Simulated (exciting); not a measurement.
# F K-edge absorption of BeF2, all-electron BSE, part 3 of 3

Aim: the F K absorption edge of BeF2 with the electron–hole interaction treated explicitly, and what each term of the kernel does.

exciting sodium; X-ray absorption, core-level Bethe-Salpeter equation, exchange and statically screened direct term, Tamm-Dancoff, all-electron LAPW+lo LDA.

So far. Step 6 (Exchange alone): Maxima (height): 8.3 eV (0.65), 10.9 eV (0.59), 12.0 eV (0.62), 13.8 eV (0.43) and 15.6 eV (0.37). The spectrum differs from the independent-particle run by 2 % r.m.s. Step 7 (Direct term alone): Maxima (height): -0.9 eV (1.03), 2.2 eV (0.94), 8.6 eV (0.22) and 12.5 eV (0.19). The spectrum differs from the singlet run by 3 % r.m.s.

## 9. Local-field cutoff

Changed against the first singlet run: cutoff of the screened term (bohr⁻¹) from 3 to 4.

File input.xml:

```
<input>
  <title>BeF2</title>
  <structure speciespath="." autormt="false" epslat="1.0e-5">
    <crystal>
      <basevect>8.8590360706 0.0000000000 0.0000000000</basevect>
      <basevect>-4.4295180353 7.6721502901 0.0000000000</basevect>
      <basevect>0.0000000000 0.0000000000 9.7982299544</basevect>
    </crystal>
    <species speciesfile="F.xml" rmt="1.401">
      <atom coord="0.5810000000 0.8500000000 0.1203333333"/>
      <atom coord="0.1500000000 0.7310000000 0.4536666667"/>
      <atom coord="0.2690000000 0.4190000000 0.7870000000"/>
      <atom coord="0.8500000000 0.5810000000 0.8796666667"/>
      <atom coord="0.7310000000 0.1500000000 0.5463333333"/>
      <atom coord="0.4190000000 0.2690000000 0.2130000000"/>
    </species>
    <species speciesfile="Be.xml" rmt="1.401">
      <atom coord="0.5300000000 0.5300000000 0.0000000000"/>
      <atom coord="0.0000000000 0.4700000000 0.6666666667"/>
      <atom coord="0.4700000000 0.0000000000 0.3333333333"/>
    </species>
  </structure>
  <groundstate do="skip" xctype="LDA_PW" ngridk="4 4 3" rgkmax="6.5" gmaxvr="14" nempty="8" swidth="0.001" maxscl="100" epsengy="1e-5"/>
  <xs xstype="BSE" ngridk="3 3 3" ngridq="3 3 3" vkloff="0.097 0.273 0.493" rgkmax="6.5" nempty="38" gqmax="4" lmaxapwwf="5" lmaxemat="2" broad="0.01654" tevout="true">
    <energywindow intv="23.640 25.257" points="439"/>
    <screening screentype="full" nempty="64"/>
    <BSE xas="true" xasspecies="1" xasatom="1" xasedge="K" bsetype="singlet" nstlxas="1 34"/>
    <qpointset>
      <qpoint>0 0 0</qpoint>
    </qpointset>
    <plan>
      <doonly task="xsgeneigvec"/>
      <doonly task="screen"/>
      <doonly task="scrcoulint"/>
    </plan>
  </xs>
</input>
```

File input.xml for the exchange start (cutoff and plan only):

```
  gqmax="3"
  <plan>
    <doonly task="exccoulint"/>
  </plan>
```

File input.xml for the last start (plan only):

```
  <plan>
    <doonly task="bse"/>
  </plan>
```

Run with:

```
$ OMP_NUM_THREADS=1 mpirun -n 4 exciting
$ OMP_NUM_THREADS=1 mpirun -n 4 exciting
$ OMP_NUM_THREADS=4 exciting
```

Numbers of over 12 decimals in the logs are rounded to 6 here.

The program printed:

```text
| EXCITING SODIUM started for task xsgeneigvec ( 301)                          =
One-shot GS runs for BSE calculations
One-shot GS runs for k+qmt/2 grids
Info(xsgeneigvec): Generating eigenvectors for Q-point      1
Info(xsgeneigvec): Generation of eigenvectors finished
| EXCITING SODIUM started for task screen ( 430)                               =
Info(screenlauncher): Calculating screening for unshifted q-grid.
Info(screenlauncher): Number of q points:       9
Info(screenlauncher): lowest (partially)  unoccupied state:     25
[...]
Info(setup_bse_block): Setting up RR part of hamiltonian
Info(setup_bse_block): Singlet spin state
Info(bse): Diagonalizing RR Hamiltonian (TDA)
Info(bse): Invoking Lapack routine ZHEEVR
      1836 eigen solutions found in the interval:
         i1=       1 i2=    1836
Info(bse): Writing excition energies and oscillator strengths to text file.
Info(makespectrum_dist): Making spectrum using formula for coupling with time reversed AR basis.
Info(makespectrum_dist): Using formalism for vanishing momentum transfer.
Info(writederived): Writing quantities derived from the macroscopic dielectric function.
Info(bselauncher): Spectrum finished for iqmt=  1
Info(bselauncher): All done for BSE type singlet
```

The job ended after 40 min (4 MPI ranks of Intel Xeon at 2.50GHz (Skylake/Cascade Lake), shared host).

Against the singlet run the r.m.s. difference is 13 %. The highest maximum lies at -1.0 eV (1.13), against -0.9 eV (1.00). The first bright state moves from -1.05 to -1.11 eV. The kernels miss the short-range part of the Coulomb interaction, its components above their cutoff.

```tsv
E (eV)	first run	this run
-5.0	0.03	0.03
-4.0	0.04	0.05
-3.0	0.08	0.09
-2.0	0.20	0.25
-1.0	0.97	1.13
0.0	0.81	0.84
1.0	0.67	0.75
2.0	0.87	0.99
3.0	0.83	0.74
4.0	0.64	0.51
5.0	0.36	0.31
6.0	0.28	0.25
7.0	0.22	0.20
8.0	0.22	0.20
9.0	0.22	0.21
10.0	0.18	0.17
11.0	0.14	0.13
12.0	0.17	0.16
13.0	0.17	0.16
14.0	0.12	0.11
15.0	0.10	0.09
16.0	0.11	0.10
17.0	0.10	0.09
18.0	0.07	0.07
```

## 10. Coarser mesh

Changed against the first singlet run: k mesh from 3×3×3 to 2×2×2.

input.xml: that of step 9 with these lines changed.

```diff
@@ -23,3 +23,3 @@
   <groundstate do="skip" xctype="LDA_PW" ngridk="4 4 3" rgkmax="6.5" gmaxvr="14" nempty="8" swidth="0.001" maxscl="100" epsengy="1e-5"/>
-  <xs xstype="BSE" ngridk="3 3 3" ngridq="3 3 3" vkloff="0.097 0.273 0.493" rgkmax="6.5" nempty="38" gqmax="4" lmaxapwwf="5" lmaxemat="2" broad="0.01654" tevout="true">
+  <xs xstype="BSE" ngridk="2 2 2" ngridq="2 2 2" vkloff="0.097 0.273 0.493" rgkmax="6.5" nempty="38" gqmax="3" lmaxapwwf="5" lmaxemat="2" broad="0.01654" tevout="true">
     <energywindow intv="23.640 25.257" points="439"/>
@@ -32,4 +32,8 @@
       <doonly task="xsgeneigvec"/>
+      <doonly task="writepmatxs"/>
+      <doonly task="scrgeneigvec"/>
+      <doonly task="scrwritepmat"/>
       <doonly task="screen"/>
       <doonly task="scrcoulint"/>
+      <doonly task="exccoulint"/>
     </plan>
```

File input.xml for the last start (plan only):

```
  <plan>
    <doonly task="bse"/>
  </plan>
```

Run with:

```
$ OMP_NUM_THREADS=1 mpirun -n 4 exciting
$ OMP_NUM_THREADS=4 exciting
```

The program printed:

```text
| EXCITING SODIUM started for task xsgeneigvec ( 301)                          =
One-shot GS runs for BSE calculations
One-shot GS runs for k+qmt/2 grids
Info(xsgeneigvec): Generating eigenvectors for Q-point      1
Info(xsgeneigvec): Generation of eigenvectors finished
| EXCITING SODIUM started for task writepmatxs ( 320)                          =
Info(writepmatxs): Momentum matrix elements finished
| EXCITING SODIUM started for task scrgeneigvec ( 401)                         =
One-shot GS runs for BSE calculations
One-shot GS runs for k+qmt/2 grids
[...]
Info(setup_bse_block): Setting up RR part of hamiltonian
Info(setup_bse_block): Singlet spin state
Info(bse): Diagonalizing RR Hamiltonian (TDA)
Info(bse): Invoking Lapack routine ZHEEVR
       544 eigen solutions found in the interval:
         i1=       1 i2=     544
Info(bse): Writing excition energies and oscillator strengths to text file.
Info(makespectrum_dist): Making spectrum using formula for coupling with time reversed AR basis.
Info(makespectrum_dist): Using formalism for vanishing momentum transfer.
Info(writederived): Writing quantities derived from the macroscopic dielectric function.
Info(bselauncher): Spectrum finished for iqmt=  1
Info(bselauncher): All done for BSE type singlet
```

Elapsed: 5.9 min, on 4 MPI ranks.

Wall time by task: xsgeneigvec 19 s, writepmatxs 14 s, scrgeneigvec 16 s, scrwritepmat 13 s, screen 43 s, scrcoulint 48 s, exccoulint 3.3 min, bse 1.7 s.

These settings are cheaper. Against the singlet run the r.m.s. difference is 7 %. The highest maximum lies at 2.7 eV (0.91), against -0.9 eV (1.00). The first bright state moves from -1.05 to -1.18 eV. The lowest bare transition of this run lies at 0.83 eV, against 0.39. A coarse mesh samples few band energies, and it inflates the long-range part of the attraction.

```tsv
E (eV)	first run	this run
-5.0	0.03	0.03
-4.0	0.04	0.04
-3.0	0.08	0.08
-2.0	0.20	0.20
-1.0	0.97	0.84
0.0	0.81	0.75
1.0	0.67	0.77
2.0	0.87	0.81
3.0	0.83	0.88
4.0	0.64	0.61
5.0	0.36	0.39
6.0	0.28	0.29
7.0	0.22	0.21
8.0	0.22	0.23
9.0	0.22	0.23
10.0	0.18	0.18
11.0	0.14	0.16
12.0	0.17	0.18
13.0	0.17	0.16
14.0	0.12	0.12
15.0	0.10	0.10
16.0	0.11	0.12
17.0	0.10	0.10
18.0	0.07	0.07
```

## 11. The levels of theory side by side

```tsv
level	curve passes 0.15 (eV)	highest maximum (eV)	its height
IP	2.3	8.2	0.66
RPA	2.3	8.3	0.65
direct only	-2.3	-0.9	1.03
singlet	-2.2	-0.9	1.00
```

```tsv
E (eV)	IP	RPA	direct only	singlet
-5.0	0.01	0.01	0.03	0.03
-4.0	0.01	0.01	0.04	0.04
-3.0	0.01	0.01	0.08	0.08
-2.0	0.01	0.01	0.21	0.20
-1.0	0.02	0.02	1.01	0.97
0.0	0.03	0.03	0.82	0.81
1.0	0.06	0.06	0.68	0.67
2.0	0.12	0.12	0.90	0.87
3.0	0.20	0.20	0.81	0.83
4.0	0.33	0.32	0.61	0.64
5.0	0.34	0.33	0.35	0.36
6.0	0.41	0.40	0.28	0.28
7.0	0.51	0.50	0.22	0.22
8.0	0.66	0.65	0.21	0.22
9.0	0.56	0.56	0.22	0.22
10.0	0.56	0.55	0.18	0.18
11.0	0.59	0.59	0.14	0.14
12.0	0.60	0.61	0.17	0.17
13.0	0.37	0.38	0.17	0.17
14.0	0.41	0.42	0.12	0.12
15.0	0.36	0.36	0.10	0.10
16.0	0.33	0.33	0.11	0.11
17.0	0.21	0.22	0.09	0.10
18.0	0.19	0.20	0.07	0.07
```

## 12. Summary of results

```json
{
 "absorber and edge": "F K, atom 1",
 "surroundings": "2 Be at 1.53 Å (bent, 145°, site symmetry 1)",
 "first bright state": "-1.05 eV from the Kohn–Sham onset, on this mesh",
 "highest maximum": "-0.9 eV",
 "cost of the BSE run": "24 min on 4 MPI ranks of Intel Xeon at 2.50GHz (Skylake/Cascade Lake), shared host; the last task ran on as many threads"
}
```

Is a core exciton bound? Yes on this mesh: the first bright state (over 5 % of the brightest) lies at -1.05 eV from the Kohn–Sham onset and at -1.44 eV from the lowest bare transition of its own mesh; weaker or dark states reach down to -2.45 eV. Changing the half width (eV) from 0.45 to 0.11 alters the spectrum by 34 % r.m.s. Changing the cutoff of the screened term (bohr⁻¹) from 3 to 4 alters the spectrum by 13 % r.m.s. Exchange alone changes the independent-particle spectrum by 1.9 % r.m.s. Leaving exchange out of the full kernel changes the spectrum by 3 % r.m.s. With 27 k points the binding energies are rough, and fine structure above the first lines is partly noise of the mesh. Exchange and the short-range direct term aren't converged in the kernel cutoff. The zero comes from the unshifted 4×4×3 ground-state mesh; it is exact only where the band minimum lies on that mesh. The Kohn–Sham onset, 655 eV, is no photon energy: the scale needs a rigid shift. Bands and screening come from semilocal DFT, whose small gap overscreens. Vibrations and energy-dependent lifetimes are left out. The structure is a published determination, not relaxed.

[Banner, clock and machine lines of the logs are left out without a mark of their own.]

[Logs are printed without paths, hosts, clocks, repeated set-up lines and the standing remarks that a program may print on its own settings, such as how far it seeks lower states.]

[Hosts, paths, dates, database ids (printed as entryN), source tags and the programs' standing remarks are cut or masked in the printed files.]
